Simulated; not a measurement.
# Cu_Zr in ZrO2 (P2_1/c), charge +1

Aim: the structure, spin and electronic states of Cu_Zr in ZrO2 (P2_1/c) with charge +1. The model is a cell of 96 host atoms with 1 Zr taken out and 1 Cu put in.

Program: an electronic-structure code. Level of theory: plane-wave PAW DFT, r2SCAN and PBEsol; relaxation and single points of a defect supercell at fixed charge in a uniform background. Results are calculated unless marked as measured.

## 1. The structure

The cell holds 96 atoms: 31 Zr, 64 O and 1 Cu. Cell: a = 10.304 Å, b = 10.454 Å, c = 10.658 Å, α = 90.0°, β = 99.4°, γ = 90.0°. It derives from ZrO2 (space group P2_1/c). Nearest the centre at fractional (0.638, 0.521, 0.605): Cu88 at 0.00 Å, O90 at 2.05 Å, O24 at 2.07 Å, O68 at 2.15 Å, O77 at 2.16 Å, O91 at 2.17 Å, O93 at 2.26 Å, O58 at 2.27 Å. The cell carries charge +1.

Known beforehand: the electronic dielectric constant, principal values (4.99, 5.46, 5.48), and the static one, principal values (17.55, 22.75, 24.92), computed on the host (DFPT, PBEsol, on the r2SCAN cell), and a cell off the functional's own equilibrium shifts the ionic part.

The cell's shortest repeat is 10.3 Å.

## 2. Geometry, r2SCAN

Each atom starts 0.05 Å or so off its site in a random direction. Forces are taken at one point at (¼, ¼, ¼). The cell holds 1 electron fewer than the neutral one, with a uniform background that keeps it neutral on the whole.

Contents of qp1.relax/input.yaml:

```yaml
crystal:
  lattice:
    - [10.30448712, 0.0, 0.00352834]
    - [0.0, 10.45403705, 0.0]
    - [-1.74354127, 0.0, 10.51483505]
  atoms:
    - { symbol: Zr, position: [0.36192815, 0.47894413, 0.39512011] }
    - { symbol: Zr, position: [0.36192815, 0.27105587, 0.14512011] }
[... 7 atom lines left out ...]
    - { symbol: O, position: [0.22480158, 0.37131398, 0.48895345] }
    - { symbol: O, position: [0.4653976, 0.33315554, 0.32798761] }
[... 1 atom line left out ...]
    - { symbol: Zr, position: [0.36192815, 0.47894413, 0.89512011] }
    - { symbol: Zr, position: [0.36192815, 0.27105587, 0.64512011] }
[... 8 atom lines left out ...]
    - { symbol: O, position: [0.4653976, 0.33315554, 0.82798761] }
    - { symbol: O, position: [0.4653976, 0.41684446, 0.57798761] }
[... 4 atom lines left out ...]
    - { symbol: O, position: [0.0346024, 0.58315554, 0.42201239] }
[... 3 atom lines left out ...]
    - { symbol: O, position: [0.27519842, 0.62131398, 0.26104655] }
[... 1 atom line left out ...]
    - { symbol: O, position: [0.4653976, 0.83315554, 0.32798761] }
[... 2 atom lines left out ...]
    - { symbol: Zr, position: [0.36192815, 0.77105587, 0.64512011] }
[... 2 atom lines left out ...]
    - { symbol: O, position: [0.0346024, 0.58315554, 0.92201239] }
    - { symbol: O, position: [0.0346024, 0.66684446, 0.67201239] }
    - { symbol: O, position: [0.27519842, 0.62868602, 0.51104655] }
[... 1 atom line left out ...]
    - { symbol: O, position: [0.27519842, 0.62131398, 0.76104655] }
[... 1 atom line left out ...]
    - { symbol: O, position: [0.4653976, 0.83315554, 0.82798761] }
    - { symbol: O, position: [0.4653976, 0.91684446, 0.57798761] }
    - { symbol: Zr, position: [0.86192815, 0.47894413, 0.39512011] }
[... 1 atom line left out ...]
    - { symbol: Zr, position: [0.63807185, 0.22894413, 0.35487989] }
[... 4 atom lines left out ...]
    - { symbol: O, position: [0.72480158, 0.37868602, 0.23895345] }
[... 1 atom line left out ...]
    - { symbol: O, position: [0.72480158, 0.37131398, 0.48895345] }
[... 2 atom lines left out ...]
    - { symbol: Zr, position: [0.86192815, 0.47894413, 0.89512011] }
    - { symbol: Zr, position: [0.86192815, 0.27105587, 0.64512011] }
    - { symbol: Zr, position: [0.63807185, 0.22894413, 0.85487989] }
[... 2 atom lines left out ...]
    - { symbol: O, position: [0.5346024, 0.16684446, 0.67201239] }
    - { symbol: O, position: [0.77519842, 0.12868602, 0.51104655] }
    - { symbol: O, position: [0.72480158, 0.37868602, 0.73895345] }
    - { symbol: O, position: [0.77519842, 0.12131398, 0.76104655] }
    - { symbol: O, position: [0.72480158, 0.37131398, 0.98895345] }
    - { symbol: O, position: [0.9653976, 0.33315554, 0.82798761] }
    - { symbol: O, position: [0.9653976, 0.41684446, 0.57798761] }
[... 2 atom lines left out ...]
    - { symbol: Zr, position: [0.63807185, 0.72894413, 0.35487989] }
[... 1 atom line left out ...]
    - { symbol: O, position: [0.5346024, 0.58315554, 0.42201239] }
    - { symbol: O, position: [0.5346024, 0.66684446, 0.17201239] }
    - { symbol: O, position: [0.77519842, 0.62868602, 0.01104655] }
[... 1 atom line left out ...]
    - { symbol: O, position: [0.77519842, 0.62131398, 0.26104655] }
    - { symbol: O, position: [0.72480158, 0.87131398, 0.48895345] }
[... 3 atom lines left out ...]
    - { symbol: Zr, position: [0.86192815, 0.77105587, 0.64512011] }
    - { symbol: Zr, position: [0.63807185, 0.72894413, 0.85487989] }
    - { symbol: Cu, position: [0.63807185, 0.52105587, 0.60487989] }
    - { symbol: O, position: [0.5346024, 0.58315554, 0.92201239] }
    - { symbol: O, position: [0.5346024, 0.66684446, 0.67201239] }
    - { symbol: O, position: [0.77519842, 0.62868602, 0.51104655] }
    - { symbol: O, position: [0.72480158, 0.87868602, 0.73895345] }
    - { symbol: O, position: [0.77519842, 0.62131398, 0.76104655] }
[... 2 atom lines left out ...]
    - { symbol: O, position: [0.9653976, 0.91684446, 0.57798761] }
  host:
    repeats: [2, 2, 2]
    atoms:
      - { symbol: Zr, position: [0.7238563, 0.95788826, 0.79024022] }
      - { symbol: Zr, position: [0.7238563, 0.54211174, 0.29024022] }
      # ... 10 more atoms of the perfect host
total_charge: 1
basis:
  ecutwfc: 500
  xc_grid: 2
hamiltonian:
  xc: r2scan
  pseudopotentials: { kind: paw, paw: { folder: soft_1 } }
kpoints:
  mp_grid: { grid: [1, 1, 1], shift: [0.25, 0.25, 0.25] }
scf:
  occupations: { method: fixed }
  max_iter: 60
output:
  forces: true
  charged_corrections:
    epsilon: [[5.41, 0.0, 0.17], [0.0, 5.46, 0.0], [0.17, 0.0, 5.06]]
    static_epsilon: [[24.57, 0.0, 1.56], [0.0, 22.75, 0.0], [1.56, 0.0, 17.9]]
    defect_position: [0.638072, 0.521056, 0.60488]
relax:
  f_tol: 0.02
  max_steps: 80
  random_displacement: { amplitude: 0.05, seed: 8537 }
checkpoint:
  write: "../qp1.relax.run"
  compress: false
  write_wavefunctions: true
  write_every: 100000
```

Run with:

```console
> dft run input.yaml --threads 5 --pin off --max-ram 37683MiB --backend cuda --events-out ev --progress --plain --runs-dir out
```

Numbers of over 12 decimals in the logs are rounded to 6 here.

Output:

```text
[... repeated set-up lines and file paths are left out, and long positions are rounded to six places ...]
Engine: dft, x86_64-unknown-linux-gnu
Pseudopotentials: kind: paw
Pseudopotential: Zr, paw, valence charge 12, recommended cutoff 500 eV (meta_gga), soft_1/Zr.paw
Pseudopotential: O, paw, valence charge 6, recommended cutoff 500 eV (meta_gga), soft_1/O.paw
Pseudopotential: Cu, paw, valence charge 19, recommended cutoff 500 eV (meta_gga), soft_1/Cu.paw
Functional definition: r2SCAN
  parameter k0 = 0.174
  parameter k1 = 0.065
  parameter a1 = 4.9479
  exchange = r2scan_x(k0 = k0, k1 = k1, a1 = a1)
  correlation = r2scan_c
device memory: the entry about to start is reckoned to put 6.3 GiB on a device that reports 54.3 GiB free
GPU FFT provider: cuFFT
GPU libraries: cuBLAS 13.8.2, cuFFT 12.4.0, cuSOLVER 12.3.4
Crystal: 96 atoms, lattice volume = 1132.759 Å³
Basis set: ecut = 500 eV, 28759 PW (Γ), exchange–correlation on 160×160×160 points (8 copies of the dense FFT grid, shifted against one another)
Bands: 483, of which v1, the nominal top of the filled ones, is band 387 counted from 1 (386 counted from 0)
Symmetry: 1 space group operations
k-points: 1
Non-local potential: Zr, projectors of the file, l = 0: 3, l = 1: 2, l = 2: 2, l = 3: 1
Non-local potential: O, projectors of the file, l = 0: 2, l = 1: 2, l = 2: 1
Non-local potential: Cu, projectors of the file, l = 0: 3, l = 1: 2, l = 2: 3, l = 3: 1
PAW form: soft (Blöchl's): semilocal exchange-correlation on the pseudo side does not see the compensation charge
PAW frozen core: Zr, regenerated for the run's functional (the file was generated under x = pbe(κ = 0.804, μ = 0.219515), c = pbe(β = 0.066725))
PAW frozen core: O, regenerated for the run's functional (the file was generated under x = pbe(κ = 0.804, μ = 0.219515), c = pbe(β = 0.066725))
PAW frozen core: Cu, regenerated for the run's functional (the file was generated under x = pbe(κ = 0.804, μ = 0.219515), c = pbe(β = 0.066725))
PAW one-centre angular grid: Zr, 590 points (default); XC on 160 Gauss nodes
PAW one-centre angular grid: O, 302 points (default); XC on 160 Gauss nodes
PAW one-centre angular grid: Cu, 590 points (default); XC on 160 Gauss nodes
Initial density: superposition of atomic densities (chi_scale 0.1, normalization cell, long waves kept (reshape's long-wave potential 0.20 eV rms))
Initial wavefunctions: pseudopotential atomic-orbital guess
GPU buffer pool allocated for 512000 grid points (all kernels)
GPU transforms: local potential: pruned to the plane-wave sphere, on 75×80×80; band sums: pruned to the plane-wave sphere, on 80×80×80
Functional: x = r2scan, c = r2scan; τ floored in thin density (d = 2e-4 eV/Å³)
SCF iter   1: F=—  HF=-173256.967738 eV  |F-HF|=—  |Δ(HF+E_count)|=         —  Δρ=9.26e-2  dr2=1.08e2  dr2_τ=9.11e0  ethr=3.10e-3  ⟨swp⟩=5.0  Hψ=1326  notcnv=0  defer=94
preconditioner: auto → Resta (q_TF=auto, 2.561 Å⁻¹)  ε∞=3.8  [insulator: Δε(μ)=0.364 eV  Ē_g=17.510 eV  n_scr=316 (ndim 8)  ℏωp=29.3 eV  f_vac=0.000  ε∞_Penn≈3.8]
SCF iter   2: F=—  HF=-173271.062521 eV  |F-HF|=—  |Δ(HF+E_count)|=    1.41e1  Δρ=9.15e-2  dr2=7.65e1  dr2_τ=2.78e0  ethr=3.10e-3  ⟨swp⟩=4.0  Hψ=1297  notcnv=0  defer=94
SCF iter   3: F=—  HF=-173255.091094 eV  |F-HF|=—  |Δ(HF+E_count)|=    1.60e1  Δρ=3.55e-2  dr2=1.56e1  dr2_τ=9.37e-1  ethr=3.10e-3  ⟨swp⟩=4.0  Hψ=1037  notcnv=0  defer=94
SCF iter   4: F=—  HF=-173256.345324 eV  |F-HF|=—  |Δ(HF+E_count)|=    1.25e0  Δρ=4.64e-2  dr2=2.16e1  dr2_τ=6.94e-1  ethr=2.01e-3  ⟨swp⟩=3.0  Hψ=907  notcnv=0  defer=94
SCF iter   5: F=—  HF=-173256.291830 eV  |F-HF|=—  |Δ(HF+E_count)|=   5.35e-2  Δρ=4.48e-2  dr2=2.84e1  dr2_τ=3.29e-1  ethr=2.01e-3  ⟨swp⟩=2.0  Hψ=905  notcnv=0  defer=94
SCF iter   6: F=—  HF=-173255.573154 eV  |F-HF|=—  |Δ(HF+E_count)|=   7.19e-1  Δρ=1.95e-2  dr2=5.37e0  dr2_τ=3.65e-1  ethr=2.01e-3  ⟨swp⟩=2.0  Hψ=412  notcnv=0  defer=94
SCF iter   7: F=—  HF=-173255.290600 eV  |F-HF|=—  |Δ(HF+E_count)|=   2.83e-1  Δρ=1.25e-2  dr2=2.41e0  dr2_τ=9.11e-2  ethr=6.94e-4  ⟨swp⟩=2.0  Hψ=518  notcnv=0  defer=94
SCF iter   8: F=—  HF=-173255.182600 eV  |F-HF|=—  |Δ(HF+E_count)|=   1.08e-1  Δρ=1.51e-2  dr2=2.80e0  dr2_τ=1.68e-2  ethr=3.11e-4  ⟨swp⟩=2.0  Hψ=396  notcnv=0  defer=92
SCF iter   9: F=—  HF=-173255.248090 eV  |F-HF|=—  |Δ(HF+E_count)|=   6.55e-2  Δρ=2.42e-2  dr2=8.05e0  dr2_τ=2.64e-1  ethr=3.11e-4  ⟨swp⟩=2.0  Hψ=396  notcnv=0  defer=92  recentre
SCF iter  10: F=—  HF=-173255.147349 eV  |F-HF|=—  |Δ(HF+E_count)|=   1.01e-1  Δρ=8.54e-3  dr2=1.14e0  dr2_τ=3.45e-2  ethr=3.11e-4  ⟨swp⟩=2.0  Hψ=396  notcnv=0  defer=93
SCF iter  11: F=—  HF=-173255.094166 eV  |F-HF|=—  |Δ(HF+E_count)|=   5.32e-2  Δρ=6.79e-3  dr2=7.69e-1  dr2_τ=2.26e-2  ethr=1.47e-4  ⟨swp⟩=2.0  Hψ=518  notcnv=0  defer=94
SCF iter  12: F=—  HF=-173255.062771 eV  |F-HF|=—  |Δ(HF+E_count)|=   3.14e-2  Δρ=4.60e-3  dr2=3.03e-1  dr2_τ=5.09e-3  ethr=9.93e-5  ⟨swp⟩=2.0  Hψ=393  notcnv=0  defer=92
SCF iter  13: F=—  HF=-173255.057495 eV  |F-HF|=—  |Δ(HF+E_count)|=   5.28e-3  Δρ=4.54e-3  dr2=2.54e-1  dr2_τ=4.35e-3  ethr=3.91e-5  ⟨swp⟩=2.0  Hψ=393  notcnv=0  defer=94
SCF iter  14: F=—  HF=-173255.051661 eV  |F-HF|=—  |Δ(HF+E_count)|=   5.83e-3  Δρ=1.40e-3  dr2=1.72e-2  dr2_τ=5.68e-4  ethr=3.29e-5  ⟨swp⟩=2.0  Hψ=393  notcnv=0  defer=92
SCF iter  15: F=—  HF=-173255.053309 eV  |F-HF|=—  |Δ(HF+E_count)|=   1.65e-3  Δρ=1.37e-3  dr2=2.93e-2  dr2_τ=9.03e-4  ethr=2.22e-6  ⟨swp⟩=2.0  Hψ=492  notcnv=0  defer=94
SCF iter  16: F=—  HF=-173255.054135 eV  |F-HF|=—  |Δ(HF+E_count)|=   8.26e-4  Δρ=5.91e-4  dr2=3.75e-3  dr2_τ=1.62e-4  ethr=2.22e-6  ⟨swp⟩=2.0  Hψ=396  notcnv=0  defer=92
SCF iter  17: F=—  HF=-173255.047667 eV  |F-HF|=—  |Δ(HF+E_count)|=   6.47e-3  Δρ=2.56e-4  dr2=7.78e-4  dr2_τ=3.16e-5  ethr=4.85e-7  ⟨swp⟩=1.0  Hψ=483  notcnv=0  defer=93
SCF iter  18: F=—  HF=-173255.047676 eV  |F-HF|=—  |Δ(HF+E_count)|=   9.33e-6  Δρ=3.69e-4  dr2=1.61e-3  dr2_τ=2.47e-5  ethr=1.00e-7  ⟨swp⟩=2.0  Hψ=394  notcnv=0  defer=93
SCF iter  19: F=—  HF=-173255.047646 eV  |F-HF|=—  |Δ(HF+E_count)|=   2.97e-5  Δρ=1.44e-4  dr2=2.44e-4  dr2_τ=8.79e-6  ethr=1.00e-7  ⟨swp⟩=1.0  Hψ=391  notcnv=0  defer=93
SCF iter  20: F=—  HF=-173255.047645 eV  |F-HF|=—  |Δ(HF+E_count)|=   1.68e-6  Δρ=7.49e-5  dr2=7.92e-5  dr2_τ=5.30e-6  ethr=3.15e-8  ⟨swp⟩=1.0  Hψ=391  notcnv=0  defer=93
SCF iter  21: F=-173255.047637 eV  HF=-173255.047642 eV  |F-HF|=4.59e-6  |Δ(HF+E_count)|=   2.96e-6  Δρ=2.57e-5  dr2=8.83e-6  dr2_τ=2.67e-7  ethr=1.29e-9  ⟨swp⟩=2.0  Hψ=1265  notcnv=0
SCF 1 converged in 21 iterations: F = -173255.047637 eV  dr2 = 8.83e-6
[...]
relax step   4: F+E_penalty+E_count = -173257.95566320 eV  Δ(F+E_penalty+E_count) = -1.776e-1 eV  max|allowed force component| = 4.393e-1 eV/Å  Δτ_max = 0.0941 Å  (11 SCF iters, dr2 threshold 8.72e-5 eV, accepted)
relax step   5: F+E_penalty+E_count = -173258.01839059 eV  Δ(F+E_penalty+E_count) = -6.273e-2 eV  max|allowed force component| = 3.812e-1 eV/Å  Δτ_max = 0.0832 Å  (10 SCF iters, dr2 threshold 4.25e-5 eV, accepted)
relax step   6: F+E_penalty+E_count = -173258.02328821 eV  Δ(F+E_penalty+E_count) = -4.898e-3 eV  max|allowed force component| = 3.725e-1 eV/Å  Δτ_max = 0.0482 Å  (8 SCF iters, dr2 threshold 7.08e-5 eV, accepted)
relax step   7: F+E_penalty+E_count = -173258.04695483 eV  Δ(F+E_penalty+E_count) = -2.367e-2 eV  max|allowed force component| = 9.019e-2 eV/Å  Δτ_max = 0.0426 Å  (8 SCF iters, dr2 threshold 1.00e-4 eV, accepted)
relax step   8: F+E_penalty+E_count = -173258.04763796 eV  Δ(F+E_penalty+E_count) = -6.831e-4 eV  max|allowed force component| = 7.507e-2 eV/Å  Δτ_max = 0.0167 Å  (9 SCF iters, dr2 threshold 5.08e-7 eV, accepted)
relax step   9: F+E_penalty+E_count = -173258.05006469 eV  Δ(F+E_penalty+E_count) = -2.427e-3 eV  max|allowed force component| = 2.555e-2 eV/Å  Δτ_max = 0.0095 Å  (10 SCF iters, accepted)
SCF iter   1: F=—  HF=-173258.047967 eV  |F-HF|=—  |Δ(HF+E_count)|=         —  Δρ=2.35e-4  dr2=3.85e-4  dr2_τ=6.46e-3  ethr=4.81e-7  ⟨swp⟩=4.0  Hψ=921  notcnv=0  defer=94
SCF iter   2: F=—  HF=-173258.048848 eV  |F-HF|=—  |Δ(HF+E_count)|=   8.81e-4  Δρ=2.26e-4  dr2=4.38e-4  dr2_τ=1.74e-5  ethr=4.98e-8  ⟨swp⟩=2.0  Hψ=903  notcnv=0  defer=91
SCF iter   3: F=—  HF=-173258.048872 eV  |F-HF|=—  |Δ(HF+E_count)|=   2.40e-5  Δρ=2.85e-4  dr2=7.28e-4  dr2_τ=1.04e-5  ethr=4.98e-8  ⟨swp⟩=2.0  Hψ=781  notcnv=0  defer=91
SCF iter   4: F=—  HF=-173258.048826 eV  |F-HF|=—  |Δ(HF+E_count)|=   4.62e-5  Δρ=7.38e-5  dr2=5.16e-5  dr2_τ=3.57e-6  ethr=4.98e-8  ⟨swp⟩=2.0  Hψ=678  notcnv=0  defer=91
SCF iter   5: F=—  HF=-173258.050333 eV  |F-HF|=—  |Δ(HF+E_count)|=   1.51e-3  Δρ=1.85e-5  dr2=4.02e-6  dr2_τ=3.97e-7  ethr=6.67e-9  ⟨swp⟩=2.0  Hψ=778  notcnv=0  defer=91
SCF iter   6: F=—  HF=-173258.050334 eV  |F-HF|=—  |Δ(HF+E_count)|=   6.75e-7  Δρ=9.70e-6  dr2=9.83e-7  dr2_τ=8.04e-8  ethr=5.19e-10  ⟨swp⟩=3.0  Hψ=778  notcnv=0  defer=91
SCF iter   7: F=—  HF=-173258.050334 eV  |F-HF|=—  |Δ(HF+E_count)|=   8.20e-8  Δρ=6.17e-6  dr2=4.12e-7  dr2_τ=4.32e-8  ethr=1.27e-10  ⟨swp⟩=2.0  Hψ=651  notcnv=0  defer=91
SCF iter   8: F=-173258.050334 eV  HF=-173258.050334 eV  |F-HF|=5.18e-9  |Δ(HF+E_count)|=   2.68e-9  Δρ=2.31e-6  dr2=3.19e-8  dr2_τ=4.60e-9  ethr=1.29e-11  ⟨swp⟩=2.0  Hψ=1524  notcnv=0
SCF 10 converged in 8 iterations: F = -173258.050334 eV  dr2 = 3.19e-8
relax step  10: F+E_penalty+E_count = -173258.05033404 eV  Δ(F+E_penalty+E_count) = -2.694e-4 eV  max|allowed force component| = 1.136e-2 eV/Å  Δτ_max = 0.0035 Å  (8 SCF iters, accepted)
NSCF: frozen V_eff on 1 k-points
the band table was solved once a step of the walk had ended and its energy, with any forces and stress, was formed, with the checks that follow a solve (2448 applications of the Hamiltonian). They found nothing against the state; [...]
iter 1 solved again at ethr=4.04e-12 eV; its pass at ethr=3.10e-3 eV (dr2=3.13e-8 eV) is discarded
SCF iter   1: F=—  HF=-173258.050334 eV  |F-HF|=—  |Δ(HF+E_count)|=         —  Δρ=2.31e-6  dr2=3.19e-8  dr2_τ=4.60e-9  ethr=4.04e-12  ⟨swp⟩=2.0  Hψ=1729  notcnv=0
SCF iter   2: F=-173258.050334 eV  HF=-173258.050334 eV  |F-HF|=1.35e-8  |Δ(HF+E_count)|=   1.23e-8  Δρ=1.78e-6  dr2=2.69e-8  dr2_τ=1.72e-9  ethr=4.04e-12  ⟨swp⟩=3.0  Hψ=1261  notcnv=0
SCF 11 converged in 2 iterations: F = -173258.050334 eV  dr2 = 2.69e-8
NSCF: frozen V_eff on 1 k-points
the band table was solved once a step of the walk had ended and its energy, with any forces and stress, was formed, with the checks that follow a solve (1817 applications of the Hamiltonian). They found nothing against the state; [...]
SCF converged after 2 iterations
Free energy (F): -173258.050334 eV
Harris-Foulkes:  -173258.050334 eV  (|F-HF|=1.35e-8)
Internal energy: -173258.050334 eV  (E = F + TS)
E sigma→0 (E₀):  -173258.050334 eV
Fermi energy:    9.823606 eV
--- Per-component energies (eV) ---
  E_band       = -4168.852816
  E_kinetic    = 20937.068592
  E_local      = -45768.939972  (includes V_loc(G=0)·N_el)
  E_nonlocal   = 6391.524584
  E_hartree    = 16499.253756
  E_xc         = -9282.407349
  E_vxc        = -12978.318429  (∫ρ·V_xc dr)
  E_paw        = -104738.143536  (= ΣΔE_a)
  E_vpaw       = -6543.067480  (= ΣTr[D̂ρ^β])
  E_aug_tail   = 0.017441  (compensation charges beyond the density's cutoff)
  E_vtau       = 794.363389  (kinetic-family band-sum trace: ∫τ·v_τ [+ j·A + Jᵃ·Aᵃ] dr)
  E_ewald      = -57288.971515
  E_core_change = -7.452335  (= ΣΔE_core)
  E_smearing   = -0.000000  (= −TS)
  E_closure    = 0.000000  (closes the sum)
  E_deformation_potential = 19.907842  (in the stress; not in F)
  Σ components = -173258.050334   (vs F -173258.050334, Δ=0.00e0)
--- Forces (eV/Å), atoms counted from 1 ---
  atom   1  Zr    -0.00781826     0.00409812     0.00863118
  atom   2  Zr     0.00261638    -0.00830744     0.00215698
  [... 21 atoms left out ...]
  atom  24  O     -0.00195766    -0.00120842     0.00120890
  [... 33 atoms left out ...]
  atom  58  O     -0.00069976    -0.00071356    -0.00228884
  [... 9 atoms left out ...]
  atom  68  O     -0.00312259     0.00210493     0.00131907
  [... 8 atoms left out ...]
  atom  77  O      0.00241871    -0.00188264    -0.00022583
  [... 9 atoms left out ...]
  atom  87  Zr    -0.00102072     0.00798811    -0.01059387
  atom  88  Cu     0.00206616    -0.00411221     0.00137141
  [... 1 atom left out ...]
  atom  90  O     -0.00294629     0.00257339     0.00289650
  atom  91  O      0.00371452    -0.00033422    -0.00198384
  [... 1 atom left out ...]
  atom  93  O      0.00021877    -0.00275167     0.00838852
  [... 3 atoms left out ...]
  max |Σ_I F_I| component: 1.32e-3 eV/Å
--- Charged-cell corrections in eV (Makov–Payne, q = +1.000 e, ε = [[24.570, 0.000, 1.560], [0.000, 22.750, 0.000], [1.560, 0.000, 17.900]]) ---
  F (periodic)     = -173258.050334  (uncorrected; the corrections below are reported, never added to it)
  E_corr1          = +0.090423  (monopole, q²α_M/2ε̄L, of the cell on which ε is isotropic)
  F Makov-Payne    = -173257.959911  (F + E_corr1; no measured alignment; for a localised charge, not one spread in a band: unchecked)
  no potential alignment in this run, which stands beside a crystal: run the host's input off dft write-host-input, and read the two finished runs by dft place-levels (neither reads a slab, a wire or a sheet, whose cell leaves a vacuum)
--- Band table (eV) ---
  k-point 0: bands = ["-108.2416", "-64.0596", "-63.9888", "-63.9220", [... 475 left out ...] "17.3048", "17.3285", "17.3886", "17.4281"]
--- Relaxed structure (10 steps of the walk, 10 accepted, 0 SCFs on fresh bases) ---
  F+E_penalty+E_count = -173258.05033404 eV   max|allowed force component| = 1.136e-2 eV/Å
  atoms:
    - { symbol: Zr, position: [0.356124, 0.476507, 0.391200] }
    - { symbol: Zr, position: [0.359671, 0.269408, 0.142582] }
    [... 21 atoms left out ...]
    - { symbol: O, position: [0.465590, 0.421427, 0.575219] }
    [... 33 atoms left out ...]
    - { symbol: O, position: [0.713128, 0.374871, 0.491653] }
    [... 9 atoms left out ...]
    - { symbol: O, position: [0.721693, 0.398072, 0.730492] }
    [... 8 atoms left out ...]
    - { symbol: O, position: [0.535160, 0.579657, 0.424803] }
    [... 9 atoms left out ...]
    - { symbol: Zr, position: [0.643275, 0.724204, 0.855948] }
    - { symbol: Cu, position: [0.623086, 0.510389, 0.579075] }
    [... 1 atom left out ...]
    - { symbol: O, position: [0.545935, 0.652917, 0.665855] }
    - { symbol: O, position: [0.762976, 0.618575, 0.522877] }
    [... 1 atom left out ...]
    - { symbol: O, position: [0.794754, 0.640726, 0.782240] }
    [... 3 atoms left out ...]
```

Wall time 22 s (1 × NVIDIA H100 80GB HBM3 with 5 threads of AMD EPYC 7R13 (Zen 3), shared host); peak memory 2.2 GiB; 35 s of CPU time.

(Part 1 of 2 ends here.)

[Logs are printed without paths, hosts, clocks, repeated set-up lines and the standing remarks that a program may print on its own settings, such as how far it seeks lower states.]

[Hosts, paths, dates, database ids (printed as entryN), source tags and the programs' standing remarks are cut or masked in the printed files.]

[A defect's name tells the site on which it was built; relaxed atoms can leave that site.]

[For some hosts the program warned that the k-mesh of the response run may be too coarse for force constants and the static dielectric constant; such warnings are not shown here.]
